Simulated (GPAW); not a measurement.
**Magnetic state of VAu4 from several starts**

Wanted: the moments of VAu4 and the energy of each order that was tried.

Method: PBE; plane waves with GPAW's PAW setups, scalar-relativistic, in GPAW 26.7.0.

**1. The starting structure**

The structure is tetragonal, space group I4/m (No. 87). Conventional cell: a = 6.491 Å, b = 6.491 Å, c = 4.030 Å, α = 90.00°, β = 90.00°, γ = 90.00°. Nearest to V lie 12 Au at 2.86 to 2.90 Å. Au has 9 Au at 2.83 to 2.98 Å and 3 V at 2.86 to 2.90 Å nearest. Farther neighbours are not listed.

The cell comes from a database of computed structures and need not be the stable phase.

**2. Start 1: ferro +**

Parallel moments need no larger cell; this start tests for a ferromagnetic state only.

The input, order1.py:

```python
import json
import numpy as np
from ase import Atoms
from ase.parallel import paropen, parprint
from gpaw import GPAW

atoms = Atoms(['V', 'Au', 'Au', 'Au', 'Au'],
    cell=[[-3.24552517, 3.24552517, 2.01502802],
         [3.24552517, -3.24552517, 2.01502802],
         [3.24552517, 3.24552517, -2.01502802]],
    scaled_positions=[[0.0, 0.0, 0.0],
         [0.60341642, 0.20474355, 0.80815997],
         [0.39658358, 0.79525645, 0.19184003],
         [0.20474355, 0.39658358, 0.60132713],
         [0.79525645, 0.60341642, 0.39867287]],
    pbc=True,
    magmoms=[1.5, 0.0, 0.0, 0.0, 0.0])
atoms.calc = GPAW(mode={'name': 'pw', 'ecut': 550},
    xc='PBE',
    kpts={'size': (10, 10, 10), 'gamma': True},
    occupations={'name': 'fermi-dirac', 'width': 0.05},
    convergence={'density': 1e-05, 'energy': 1e-05},
    maxiter=200,
    symmetry={'tolerance': 1e-4},
    txt='order1.txt')
e = atoms.get_potential_energy(force_consistent=True)
res = {'free_energy': e, 'energy_sigma0': atoms.get_potential_energy(), 'fermi_energy': atoms.calc.get_fermi_level()}
res['moments'] = atoms.get_magnetic_moments().tolist()
res['total'] = atoms.get_magnetic_moment()
parprint('site moments (muB):', np.round(res['moments'], 3))
parprint(f"total moment: {res['total']:.3f} muB")
parprint(f'free energy: {e:.6f} eV')
atoms.calc.write('order1.gpw')
with paropen('results.json', 'w') as f:
    json.dump(res, f)
```

Command:

```
$ OMP_NUM_THREADS=1 mpirun -n 4 gpaw python order1.py > order1.log
```

Log:

```text
site moments (muB): [ 1.788 -0.006 -0.006 -0.006 -0.006]
total moment: 1.963 muB
free energy: -21.168888 eV

--- order1.txt ---
Input parameters:
  mode=PW(ecut=550),
  convergence={'density': 1e-05, 'energy': 1e-05},
  kpts=MonkhorstPack(size=(10, 10, 10), gamma=True),
  maxiter=200,
  occupations=Occupations(name='fermi-dirac', width=0.05),
  symmetry=Symmetry(tolerance=0.0001),
  xc=XC(name='PBE')

Diagonalizing LCAO Hamiltonian
Converting LCAO to pw mode

          Au
            Auu
              Au
       V

Atoms  # Å, Bohr magnetons
|   | symbol |        x |         y |         z |    initial magnetic moments |
|---|--------|----------|-----------|-----------|-----------------------------|
| 0 |      V | 0.000000 |  0.000000 |  0.000000 | ( 0.0000,  0.0000,  1.5000) |
| 1 |     Au | 1.329001 |  3.916806 |  0.000000 | ( 0.0000,  0.0000,  0.0000) |
| 2 |     Au | 1.916524 | -0.671281 |  2.015028 | ( 0.0000,  0.0000,  0.0000) |
| 3 |     Au | 2.574244 |  1.329001 | -0.000000 | ( 0.0000,  0.0000,  0.0000) |
| 4 |     Au | 0.671281 |  1.916524 |  2.015028 | ( 0.0000,  0.0000,  0.0000) |

Unit cell  # Å
| periodic |         x |         y |         z |  lengths |     angles |
|----------|-----------|-----------|-----------|----------|------------|
|      yes | -3.245525 |  3.245525 |  2.015028 | 5.012704 |  99.299273 |
|      yes |  3.245525 | -3.245525 |  2.015028 | 5.012704 |  99.299273 |
|      yes |  3.245525 |  3.245525 | -2.015028 | 5.012704 | 132.595440 |

Number of symmetries: 8

BZ-sampling:
  Number of BZ points: 1000
  Number of IBZ points: 144

  Monkhorst-Pack size: [10, 10, 10]
  Monkhorst-Pack shift: [0.05, 0.05, 0.05]

K-points  # in reciprocal-cell coordinates
|     |                                coordinates |     weight |
|-----|--------------------------------------------|------------|
|   0 | (  0.00000000,   0.00000000,   0.00000000) | 0.00100000 |
|   1 | (  0.10000000,  -0.10000000,   0.00000000) | 0.00400000 |
|   2 | (  0.10000000,  -0.10000000,   0.10000000) | 0.00400000 |
|   3 | (  0.10000000,   0.00000000,   0.00000000) | 0.00800000 |
|   4 | (  0.10000000,   0.10000000,  -0.10000000) | 0.00200000 |
|   5 | (  0.20000000,  -0.20000000,  -0.10000000) | 0.00400000 |
|   6 | (  0.20000000,  -0.20000000,   0.00000000) | 0.00400000 |
|   7 | (  0.20000000,  -0.20000000,   0.10000000) | 0.00400000 |
|   8 | (  0.20000000,  -0.20000000,   0.20000000) | 0.00400000 |
|   9 | (  0.20000000,  -0.10000000,  -0.10000000) | 0.00800000 |
| ... |                                            |            |
| 143 | (  0.50000000,   0.50000000,   0.50000000) | 0.00100000 |

Plane wave coefficients: 2515
Cutoff: 550.0 eV

Spin-components: 2 (collinear spins)
Bands:           40
Projectors:      30
Spin-degeneracy: 1
Datatype:        complex128

Parallelization:
  kpt:    4
  domain: 1
  band:   1

Density:
  Valence electrons: 57.0
  Components: 2
  Grid points: [28 28 28]
  Charge: 0.0  # |e|

Potential:
  Grid points: [28 28 28]

species:
  V:
    name:    Vanadium
    Z:       23.0
    valence: 13
    core:    10
    charge:  0.0  # [|e|]
    compensation charges:
      type: gauss
      rc: 0.37  # [Å]
      lmax: 2
    cutoffs:
      filter: 2.14  # [Å]
      core: 0.96  # [Å]
    projectors
    | kind |    occ | energy [eV] | rcut [Å] |
    |------|--------|-------------|----------|
    |   3s |  2.000 |     -70.222 |    1.254 |
    |   4s |  2.000 |      -4.702 |    1.254 |
    |   3p |  6.000 |     -44.043 |    1.281 |
    |   4p |  0.000 |      -1.444 |    1.281 |
    |   3d |  3.000 |      -5.164 |    1.169 |
    |    d |        |      22.047 |    1.169 |

    Using partial waves for V as LCAO basis

  Au:
    name:    Gold
    Z:       79.0
    valence: 11
    core:    68
    charge:  0.0  # [|e|]
    compensation charges:
      type: gauss
      rc: 0.42  # [Å]
      lmax: 2
    cutoffs:
      filter: 2.33  # [Å]
      core: 2.81  # [Å]
    projectors
    | kind |    occ | energy [eV] | rcut [Å] |
    |------|--------|-------------|----------|
    |   6s |  1.000 |      -5.728 |    1.323 |
    |   6p |  0.000 |      -0.775 |    1.323 |
    |   5d | 10.000 |      -6.891 |    1.323 |
    |    s |        |      21.484 |    1.323 |
    |    p |        |      26.436 |    1.323 |
    |    d |        |      20.321 |    1.323 |

    Using partial waves for Au as LCAO basis

Reference energy: -2092213.579999  # eV

eigensolver:
  PPCG
  Converge bands: occupied
  niter=2

density mixing:
  MSR1-Mixer
  Pratt-step length: 0.05
  Maximum mixing coefficient: 0.75
  Old densities: 10
  SVD Regularization: 0.005
  Good broyden scale: 1.0
  Trust region scale: 1.0
  Backstep threshold: 4.0
  History deletion threshold: 6.0
  Fourier metric: weight=20.0, sigma=0.015

occupation numbers:
  Fermi-Dirac:
    width: 0.0500  # eV

poisson solver:
  ecut: 4400.0  # eV

xc functional:
  name: PBE with 2 nearest neighbor stencil

convergence criteria:
- Maximum integral of absolute [dens]ity change: 1e-05 electrons / valence electron
- Maximum [total energy] change in last 3 cyles: 1e-05 eV / valence electron
- Maximum integral of absolute [eigenst]ate change: 4e-08 eV^2 / valence electron
maximum number of iterations: 200

SCF iterations
|iter     |      energy | eigst |  dens |  magmom |
|---------|-------------|-------|-------|---------|
|iter:   1|       0s |  -25.359542 | +0.12 |       |  +1.5007|
|iter:   2|      12s |  -22.887075 | -1.45 | -0.83 |  +1.5323|
|iter:   3|      25s |  -21.965039 | -2.09 | -1.05 |  +1.5419|
|iter:   4|      37s |  -21.234773 | -1.78 | -1.20 |  +1.5501|
|iter:   5|      49s |  -21.121683 | -2.20 | -1.51 |  +1.5718|
|iter:   6|      61s |  -21.123375 | -3.58 | -1.87 |  +1.6086|
|iter:   7|      73s |  -21.134946 | -3.27 | -1.92 |  +1.7204|
|iter:   8|      85s |  -21.147253 | -3.45 | -2.28 |  +1.8305|
|iter:   9|      97s |  -21.150526 | -4.08 | -2.57 |  +1.9102|
|iter:  10|     109s |  -21.151007 | -4.58 | -2.82 |  +1.9519|
|iter:  11|     121s |  -21.151036c| -5.79 | -3.48 |  +1.9608|
|iter:  12|     133s |  -21.151008c| -6.30 | -3.75 |  +1.9613|
|iter:  13|     146s |  -21.150992c| -6.92 | -4.30 |  +1.9620|
|iter:  14|     158s |  -21.150971c| -7.03 | -4.61 |  +1.9627|
|iter:  15|     164s |  -21.150968c| -7.56c| -4.87 |  +1.9626|
|iter:  16|     169s |  -21.150970c| -8.06c| -5.19c|  +1.9626|

Converged in 16 steps
Energy contributions relative to reference atoms: (reference = -2092213.579999)

Energy contributions:
  Kinetic:         -43.272996
  Coulomb:          35.469436
  Zero:              0.804229
  External:          0.000000
  Xc:              -14.133721
  Entropy:          -0.035836
  Spinorbit:         0.000000
  ----------------------------
  Free energy:     -21.168888
  Extrapolated:    -21.150970

dipole moment: (-7.728003, -7.728003, -4.798035)  # |e|*Ang

Total magnetic moment: (0.000000, 0.000000, 1.962579)

Local magnetic moments
|        x |        y |         z |
|----------|----------|-----------|
| 0.000000 | 0.000000 |  1.787894 |  # V    0
| 0.000000 | 0.000000 | -0.006032 |  # Au   1
| 0.000000 | 0.000000 | -0.006032 |  # Au   2
| 0.000000 | 0.000000 | -0.006032 |  # Au   3
| 0.000000 | 0.000000 | -0.006032 |  # Au   4

Fermi level: 9.747
Eigenvalues  # (at kpt = [0.000, 0.000, 0.000])
| band index |      eig [eV] | occ [0-1] |      eig [eV] | occ [0-1] |
|------------|---------------|-----------|---------------|-----------|
|          0 |       -55.531 |     1.000 |       -53.651 |     1.000 |
|        ... |               |           |               |           |
|         19 |         6.265 |     1.000 |         6.266 |     1.000 |
|         20 |         6.371 |     1.000 |         6.383 |     1.000 |
|         21 |         6.371 |     1.000 |         6.383 |     1.000 |
|         22 |         6.404 |     1.000 |         6.400 |     1.000 |
|         23 |         7.315 |     1.000 |         7.316 |     1.000 |
|         24 |         7.366 |     1.000 |         7.487 |     1.000 |
|         25 |         7.479 |     1.000 |         7.880 |     1.000 |
|         26 |         8.888 |     1.000 |        10.251 |     0.000 |
|         27 |         9.224 |     1.000 |        11.039 |     0.000 |
|         28 |         9.805 |     0.236 |        11.039 |     0.000 |
|         29 |         9.805 |     0.236 |        11.140 |     0.000 |
|         30 |        11.459 |     0.000 |        11.528 |     0.000 |
|         31 |        11.459 |     0.000 |        11.528 |     0.000 |
|         32 |        12.346 |     0.000 |        13.226 |     0.000 |
|         33 |        12.777 |     0.000 |        13.305 |     0.000 |
|         34 |        16.865 |     0.000 |        16.882 |     0.000 |
|        ... |               |           |               |           |
|         39 |        18.599 |     0.000 |        19.094 |     0.000 |

No gap
No difference between direct/indirect transitions
```

It took 3.2 min on 4 MPI ranks of Arm Neoverse V2, shared host; peak memory 1.4 GiB; 13 min of CPU time.

Spin moment in the augmentation sphere by atom:

| atom | spin moment in the augmentation sphere (μB) |
| --- | --- |
| V1 | 1.79 |
| Au2 | -0.01 |
| Au3 | -0.01 |
| Au4 | -0.01 |
| Au5 | -0.01 |

Numbers from this step:

| Quantity | Value |
| --- | --- |
| magnetization | 1.963 μB |
| final state | ferromagnetic |

After 16 cycles the largest moment stands at 1.79 μB.

[end of part 1 of 2]

[Logs and program files are shortened in this print: banners, set-up blocks, solver, clock and traceback lines can be left out without a mark of their own.]

[Logs are printed without paths, hosts, clocks, repeated set-up lines and the standing remarks that a program may print on its own settings, such as how far it seeks lower states.]

[Hosts, paths, dates, database ids (printed as entryN), source tags and the programs' standing remarks are cut or masked in the printed files.]

[Where a cell is said to come from a database of computed structures, the database is the Materials Project.]
